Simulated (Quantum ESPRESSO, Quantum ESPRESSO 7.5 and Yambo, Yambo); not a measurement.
# MoSe2 (P6_3/mmc): one start, several treatments of the self-energy

Wanted: the gap of MoSe2 (P6_3/mmc) under several approximations, with cost.

Main program and level: Quantum ESPRESSO 7.5 and Yambo 5.3.0; PBE and many-body steps on it, plane waves.

The database entry behind the starting cell has ideal inner coordinates that were not refined, so it need not match the best structure at ambient conditions.

## Step 1: The starting structure

It takes space group P6_3/mmc (No. 194, hexagonal). The conventional cell has a = 3.288 Å, b = 3.288 Å, c = 12.900 Å, α = 90.00°, β = 90.00°, γ = 120.00°. Mo has 6 Se at 2.53 Å nearest. Se has 3 Mo at 2.53 Å nearest. Farther neighbours and most contacts between anions are not listed.

As a file:

```cif
data_structure
_symmetry_space_group_name_H-M 'P 1'
_symmetry_Int_Tables_number 1
_cell_length_a 3.2880
_cell_length_b 3.2880
_cell_length_c 12.9000
_cell_angle_alpha 90.000
_cell_angle_beta 90.000
_cell_angle_gamma 120.000
_cell_volume 120.78
loop_
_atom_site_label
_atom_site_type_symbol
_atom_site_fract_x
_atom_site_fract_y
_atom_site_fract_z
_atom_site_occupancy
Mo1 Mo 0.33333 0.66667 0.25000 1
Mo2 Mo 0.66667 0.33333 0.75000 1
Se3 Se 0.33333 0.66667 0.62024 1
Se4 Se 0.66667 0.33333 0.12024 1
Se5 Se 0.33333 0.66667 0.87976 1
Se6 Se 0.66667 0.33333 0.37976 1
```

Geometry: measured (diffraction); atoms relaxed with PBE. The runs that relaxed it are not among those shown.

## Step 2: Empty states on the mesh, 6×6×1 mesh, 296 bands

This step: Quantum ESPRESSO 7.5; DFT, PBE, plane waves, norm-conserving pseudopotentials.

The sums over transitions need many empty states on a uniform mesh; this step solves for them.

The input, pw.in:

```
&control
  calculation = 'nscf'
  prefix = 'x'
  outdir = 'o'
  pseudo_dir = 'pseudo'
/
&system
  ibrav = 0
  nat = 6
  ntyp = 2
  ecutwfc = 104.0
  nbnd = 296
  force_symmorphic = .true.
/
&electrons
  conv_thr = 1e-9
  electron_maxstep = 80
  diago_full_acc = .true.
  diago_thr_init = 5e-6
/
ATOMIC_SPECIES
  Mo 95.95 Mo.upf
  Se 78.971 Se.upf
CELL_PARAMETERS angstrom
  3.2880000000 0.0000000000 0.0000000000
  -1.6440000000 2.8474915276 0.0000000000
  0.0000000000 0.0000000000 12.9000000000
ATOMIC_POSITIONS crystal
  Mo 0.3333333333 0.6666666667 0.2500000000
  Mo 0.6666666667 0.3333333333 0.7500000000
  Se 0.3333333333 0.6666666667 0.6202353163
  Se 0.6666666667 0.3333333333 0.1202353163
  Se 0.3333333333 0.6666666667 0.8797646837
  Se 0.6666666667 0.3333333333 0.3797646837
K_POINTS automatic
  6 6 1 0 0 0
```

Command:

```
OMP_NUM_THREADS=1 mpirun -n 4 pw.x -nk 4 -in pw.in > pw.out
```

The program printed:

```text
Program PWSCF v.7.5 starts

     This program is part of the open-source Quantum ESPRESSO suite
     for quantum simulation of materials; please cite
         "P. Giannozzi et al., J. Phys.:Condens. Matter 21 395502 (2009);
         "P. Giannozzi et al., J. Phys.:Condens. Matter 29 465901 (2017);
         "P. Giannozzi et al., J. Chem. Phys. 152 154105 (2020);
     in publications or presentations arising from this work. More details at

     Atomic positions and unit cell read from directory:
     o/x.save/

     Message from routine setup:
[...]
-134.0470-134.0470-134.0470-134.0470-133.9988-133.9988-133.9988-133.9988
[...]
[... 25 further rows ...]
    89.5073  89.9695  90.0268  90.0350  90.2076  90.3491  90.4752  91.1939
    91.2697  91.3432  91.4518  91.8307  91.8433  92.0775  92.5323  93.0762

          k = 0.0000-0.5774 0.0000 ( 14632 PWs)   bands (ev):

     [... further k-points ...]

     highest occupied, lowest unoccupied level (ev):    13.5667   14.4100

     XML data file, pseudopotentials, collected wavefunctions

=------------------------------------------------------------------------------=
   JOB DONE.
=------------------------------------------------------------------------------=
```

The job ended after 93 s (4 MPI ranks of Arm Neoverse V2, shared host; peak memory 1.8 GiB; 6.2 min of CPU time).

This step gave:

* gap: 0.8434 eV
* k of the valence top: 0, 0, 0
* k of the conduction bottom: 0.1667, 0.1667, 0
* least direct gap: 1.442 eV
* k points computed: 7
* lowest point of the top converged band, above the valence top: 77.2601 eV

On this mesh the gap is 0.843 eV.

The density comes from a self-consistent run that is not shown.

## Step 3: Conversion and set-up

This step: Yambo 5.3.0; conversion and set-up on PBE, plane waves, norm-conserving pseudopotentials.

The states are converted to the many-body program's format and the q mesh is built.

Command:

```
(cd o/x.save; p2y > p2y.log; mv SAVE ../..); yambo > setup.log
```

The program printed:

```text
 Yambo, version 5.3.0

 [02] CORE Variables Setup
 =========================

  [02.01] Unit cells
  ==================

  Cell kind             :  HCP
  Atoms in the cell     :  Mo  Se
  number of Mo atoms    :  2
  number of Se atoms    :   4

  List of atomic masses
  Mass of Mo    :  95.95000
  Mass of Se    :  78.97100

  List of atomic coordinates    : [cc]
  Mo1       : -0.31067E-09   3.5873       6.0944      order 1
  Mo2       :   3.10671   1.79366  18.28310  order 2
  Se1       : -0.31067E-09   3.5873       15.120      order 3
[...]
BZ  Q-points                                      :   36

 K/Q-points units:
 rlu = crystal or reduced units; cc = cartesian coordinates; iku = interal k-units

 Q [1]          [rlu]:  0.000000  0.000000  0.000000
 Q [2]          [rlu]: -0.41951E-17  0.16667       0.0000
 Q [3]          [rlu]: -0.83903E-17  0.33333       0.0000
 Q [4]          [rlu]:  0.12585E-16 -0.50000       0.0000
 Q [5]          [rlu]:  0.166667  0.166667  0.000000
 Q [6]          [rlu]:  0.166667  0.333333  0.000000
 Q [7]          [rlu]:  0.333333  0.333333  0.000000

  [03.01] X indexes
  =================

   [03.01.01] Sigma indexes
   ========================

 [06] Game Over & Game summary
```

## Step 4: G0W0, Godby-Needs plasmon pole

G0W0 replaces the xc potential by the self-energy, built once from these orbitals. Only a window of levels is corrected, while the sums run over the empty bands that the input names.

This step: G0W0 on PBE, plane waves, norm-conserving pseudopotentials.

The input, gw2.in:

```
HF_and_locXC
gw0
dyson
ppa
em1d
rim_cut
RandQpts= 1000000
RandGvec= 1 RL
EXXRLvcs= 104 Ry
VXCRLvcs= 416 Ry
Chimod= "HARTREE"
% BndsRnXp
 1 | 157 |
%
NGsBlkXp= 7 Ry
% LongDrXp
 1 | 1 | 1 |
%
% GbndRnge
 1 | 157 |
%
DysSolver= "n"
ExtendOut
PPAPntXp= 27.21138 eV
% QPkrange
 1 | 1 | 61 | 64 |
 5 | 5 | 61 | 64 |
 7 | 7 | 61 | 64 |
%
```

Command:

```
OMP_NUM_THREADS=2 mpirun -n 2 yambo -F gw2.in -J gw2 -C gw2 > gw2.log
```

The program printed:

```text
 Yambo, version 5.3.0

 [02] CORE Variables Setup
 =========================

  [... cell, symmetries and grids as in the set-up ...]

  [02.05] Energies & Occupations
  ==============================

  [X] === General ===
  [X] Electronic Temperature                        :  0.000000  0.000000 [eV K]
  [X] Bosonic    Temperature                        :  0.000000  0.000000 [eV K]
  [X] Finite Temperature mode                       : no
  [X] El. density                                   :  0.10267E+25 [cm-3]
  [X] Fermi Level                                   :  13.56666 [eV]

  [X] === Gaps and Widths ===
  [X] Conduction Band Min                           :  0.843366 [eV]
  [X] Valence Band Max                              :  0.000000 [eV]
  [X] Filled Bands                                  :   62
  [X] Empty Bands                                   :   63  296
  [X] Direct Gap                                    :  1.441690 [eV]
  [X] Direct Gap localized at k                     :   7
  [X] Indirect Gap                                  :  0.843366 [eV]
  [X] Indirect Gap between kpts                     :   1   5
  [X] Last valence band width                       :  1.264845 [eV]
  [X] 1st conduction band width                     :  1.650039 [eV]

 [03] Transferred momenta grid and indexing
 ==========================================

 IBZ Q-points                                      :   7
 BZ  Q-points                                      :   36

 K/Q-points units:
 rlu = crystal or reduced units; cc = cartesian coordinates; iku = interal k-units

 Q [1]          [rlu]:  0.000000  0.000000  0.000000
 Q [2]          [rlu]: -0.41951E-17  0.16667       0.0000
 Q [3]          [rlu]: -0.83903E-17  0.33333       0.0000
 Q [4]          [rlu]:  0.12585E-16 -0.50000       0.0000
 Q [5]          [rlu]:  0.166667  0.166667  0.000000
 Q [6]          [rlu]:  0.166667  0.333333  0.000000
 Q [7]          [rlu]:  0.333333  0.333333  0.000000

 [04] Coloumb potential Random Integration (RIM)
 ===============================================

  [04.01] RIM initialization
  ==========================

  * Diagonal components only detected *

  8 x (sBL volume)        :  0.067631 [a.u.]
  sBZ random points       :  1000000
  Points outside the sBZ  :   7993074
  RL volume               :  0.304340 [a.u.]
  Integrated volume       :  0.304604 [a.u.]

  [04.02] RIM integrals
  =====================

  Gamma point sphere radius             :  0.073904 [a.u.]
  Points outside the sphere             :   799512
  [Int_sBZ(q=0) 1/q^2]*(Vol_sBZ)^(-1/3) =:  7.606587
                                 should be <:  7.795600

  Summary of Coulomb integrals for non-metallic bands |Q|[au] RIM/Bare

  Q [1] 0.100000E-4 0.975754 * Q [2] 0.194611 0.982165
  Q [5] 0.337076 0.996521 * Q [3] 0.389222 0.997663
  Q [6] 0.514892 0.999189 * Q [4] 0.583833 1.000158
  Q [7] 0.674152 0.999910

 [05] Dipoles
 ============

  [05.01] Setup: observables and procedures
  =========================================

  [WARNING] [x,Vnl] slows the Dipoles computation. To neglect it rename the ns.kb_pp file

 [06] Dynamic Dielectric Matrix (PPA)
 ====================================

 [WR./gw2//ndb.pp]---------------------------------------------------------------
  Brillouin Zone Q/K grids (IBZ/BZ)                :    7   36    7   36
  RL vectors                                       :  17459 [WF]
  Coulomb cutoff potential                         : none
  Electronic Temperature                           :  0.000000 [K]
  Bosonic    Temperature                           :  0.000000 [K]
  PPA    diel. fun.  energies                      : Perdew, Burke & Ernzerhof(X)+Perdew, Burke & Ernzerhof(C)
  wavefunctions                                    : Perdew, Burke & Ernzerhof(X)+Perdew, Burke & Ernzerhof(C)
  Global Gauge                                     : length
  X matrix size                                    :  279
  X band range                                     :    1  157
[...]
RL vectors in the sum                            :  17459
  [r,Vnl] included                                 : yes
  Field direction                                  :  0.577350E-5  0.577350E-5  0.577350E-5
  BZ energy Double Grid                            : no
  BZ energy DbGd points                            : 0
  BZ Q point size factor                           : -1.000000
  X Optical Averaged directions                    : none

 [07] Local Exchange-Correlation + Non-Local Fock
 ================================================

 [VXC] Plane waves :  116841
 [EXS] Plane waves :  14605

 QP @ state[ 1 ] K range:  1  1
 QP @ state[ 1 ] b range:   61   64
 QP @ state[ 2 ] K range:   5   5
 QP @ state[ 2 ] b range:   61   64
 QP @ state[ 3 ] K range:   7   7
 QP @ state[ 3 ] b range:   61   64

 [xc] Functional : Perdew, Burke & Ernzerhof(X)+Perdew, Burke & Ernzerhof(C)
 [xc] LIBXC used to calculate xc functional
  PP Number of Atomic Species                      :  2
  NLCC RL compoments                               :  116841
  PP Number of Atomic Species                      :  2
  NLCC RL compoments                               :  116841

 [xc] E_xc :  -116.8594 [Ha]
      E_xc :  -233.7189 [Ry]

  Local XC kind (lXC) : Perdew, Burke & Ernzerhof(X)+Perdew, Burke & Ernzerhof(C)
  Non-Local XC kind (nlXC) : Hartree-Fock

  Corrections @ K [1] :  [eV]
 <61|nlXC|61> = -16.73425 -0.10329E-16 <61|lXC|61> = -14.87751  0.18882E-15
 <62|nlXC|62> = -17.22304 -0.21239E-17 <62|lXC|62> = -16.92779 -0.18882E-15
 <63|nlXC|63> = -12.13753 -0.14744E-17 <63|lXC|63> = -16.45564 -0.18882E-15
 <64|nlXC|64> = -12.13746  0.17723E-17 <64|lXC|64> = -16.45564  0.37763E-15

  Corrections @ K [5] :  [eV]
 <61|nlXC|61> = -17.35795 -0.52183E-17 <61|lXC|61> = -16.40610 -0.12451E-24
 <62|nlXC|62> = -17.48461 -0.97887E-17 <62|lXC|62> = -16.48916  0.94408E-16
[...]
Corrections @ K [7] :  [eV]
[...]
<62|nlXC|62> = -16.81087  0.22798E-17 <62|lXC|62> = -16.65267  0.23602E-16
 <63|nlXC|63> = -13.34936 -0.31432E-18 <63|lXC|63> = -17.61159  0.18882E-15
 <64|nlXC|64> = -13.34936 -0.22794E-17 <64|lXC|64> = -17.61159  0.56645E-15

  [07.01] Hartree-Fock occupations report
  =======================================

  [Hartree-Fock] === General ===
  [Hartree-Fock] Electronic Temperature             :  0.000000  0.000000 [eV K]
  [Hartree-Fock] Bosonic    Temperature             :  0.000000  0.000000 [eV K]
  [Hartree-Fock] Finite Temperature mode            : no
  [Hartree-Fock] El. density                        :  0.10267E+25 [cm-3]
  [Hartree-Fock] Fermi Level                        :  13.56666 [eV]

  [Hartree-Fock] === Gaps and Widths ===
  [Hartree-Fock] Conduction Band Min                :  1.272962 [eV]
  [Hartree-Fock] Valence Band Max                   : -0.295258 [eV]
  [Hartree-Fock] Filled Bands                       :   62
  [Hartree-Fock] Empty Bands                        :   63  296
  [Hartree-Fock] Direct Gap                         :  1.954111 [eV]
  [Hartree-Fock] Direct Gap localized at k          :   6
  [Hartree-Fock] Indirect Gap                       :  1.568220 [eV]
  [Hartree-Fock] Indirect Gap between kpts          :   1   6
  [Hartree-Fock] Last valence band width            :  1.766932 [eV]
  [Hartree-Fock] 1st conduction band width          :  5.538558 [eV]

 [08] Dyson equation: Newton solver
 ==================================

  [08.01] G0W0 (W PPA)
  ====================

  [  GW  ] Bands range     :    1  157
  [GW/PPA] G damping       :  0.100000 [eV]

  QP @ state[ 1 ] K range:  1  1
  QP @ state[ 1 ] b range:   61   64
  QP @ state[ 2 ] K range:   5   5
  QP @ state[ 2 ] b range:   61   64
  QP @ state[ 3 ] K range:   7   7
  QP @ state[ 3 ] b range:   61   64

   Sc/G bands                                       :    1  157
   Sc/G damping                                     :  0.100000 ev
   Sc bands terminator                              : no
   Sx RL components                                 :  14605

   QP @ state[ 1 ] K range                          :  1  1
   QP @ state[ 1 ] b range                          :   61   64
   QP @ state[ 2 ] K range                          :   5   5
   QP @ state[ 2 ] b range                          :   61   64
   QP @ state[ 3 ] K range                          :   7   7
   QP @ state[ 3 ] b range                          :   61   64
   GF energies kind                                 : Perdew, Burke & Ernzerhof(X)+Perdew, Burke & Ernzerhof(C)
   GF WF`s kind                                     : Perdew, Burke & Ernzerhof(X)+Perdew, Burke & Ernzerhof(C)
   Xs energies kind                                 : Perdew, Burke & Ernzerhof(X)+Perdew, Burke & Ernzerhof(C)
   Xs WF`s kind                                     : Perdew, Burke & Ernzerhof(X)+Perdew, Burke & Ernzerhof(C)

 [11] Game Over & Game summary
```

This step gave:

* G0W0 gap on the points computed: 1.055 eV
* starting gap on the mesh: 0.8434 eV
* k of the valence top: 0, 0, 0
* k of the conduction bottom: 0.1667, 0.1667, 0
* least direct G0W0 gap on the computed points: 1.879 eV
* Z at the valence top: 0.7848
* Z at the conduction bottom: 0.7918

The gap on the mesh goes from 0.84 eV to 1.06 eV, a correction of +0.21 eV.

[end of part 1 of 2]

[Paths, hosts, dates, memory and timing lines, banners, echoed tables and standing remarks are left out of the program output.]

[Logs are printed without paths, hosts, clocks, repeated set-up lines and the standing remarks that a program may print on its own settings, such as how far it seeks lower states.]

[Runs of the session that timed out or met a known fault of the program may be left out.]

[Hosts, paths, dates, database ids (printed as entryN), source tags and the programs' standing remarks are cut or masked in the printed files.]
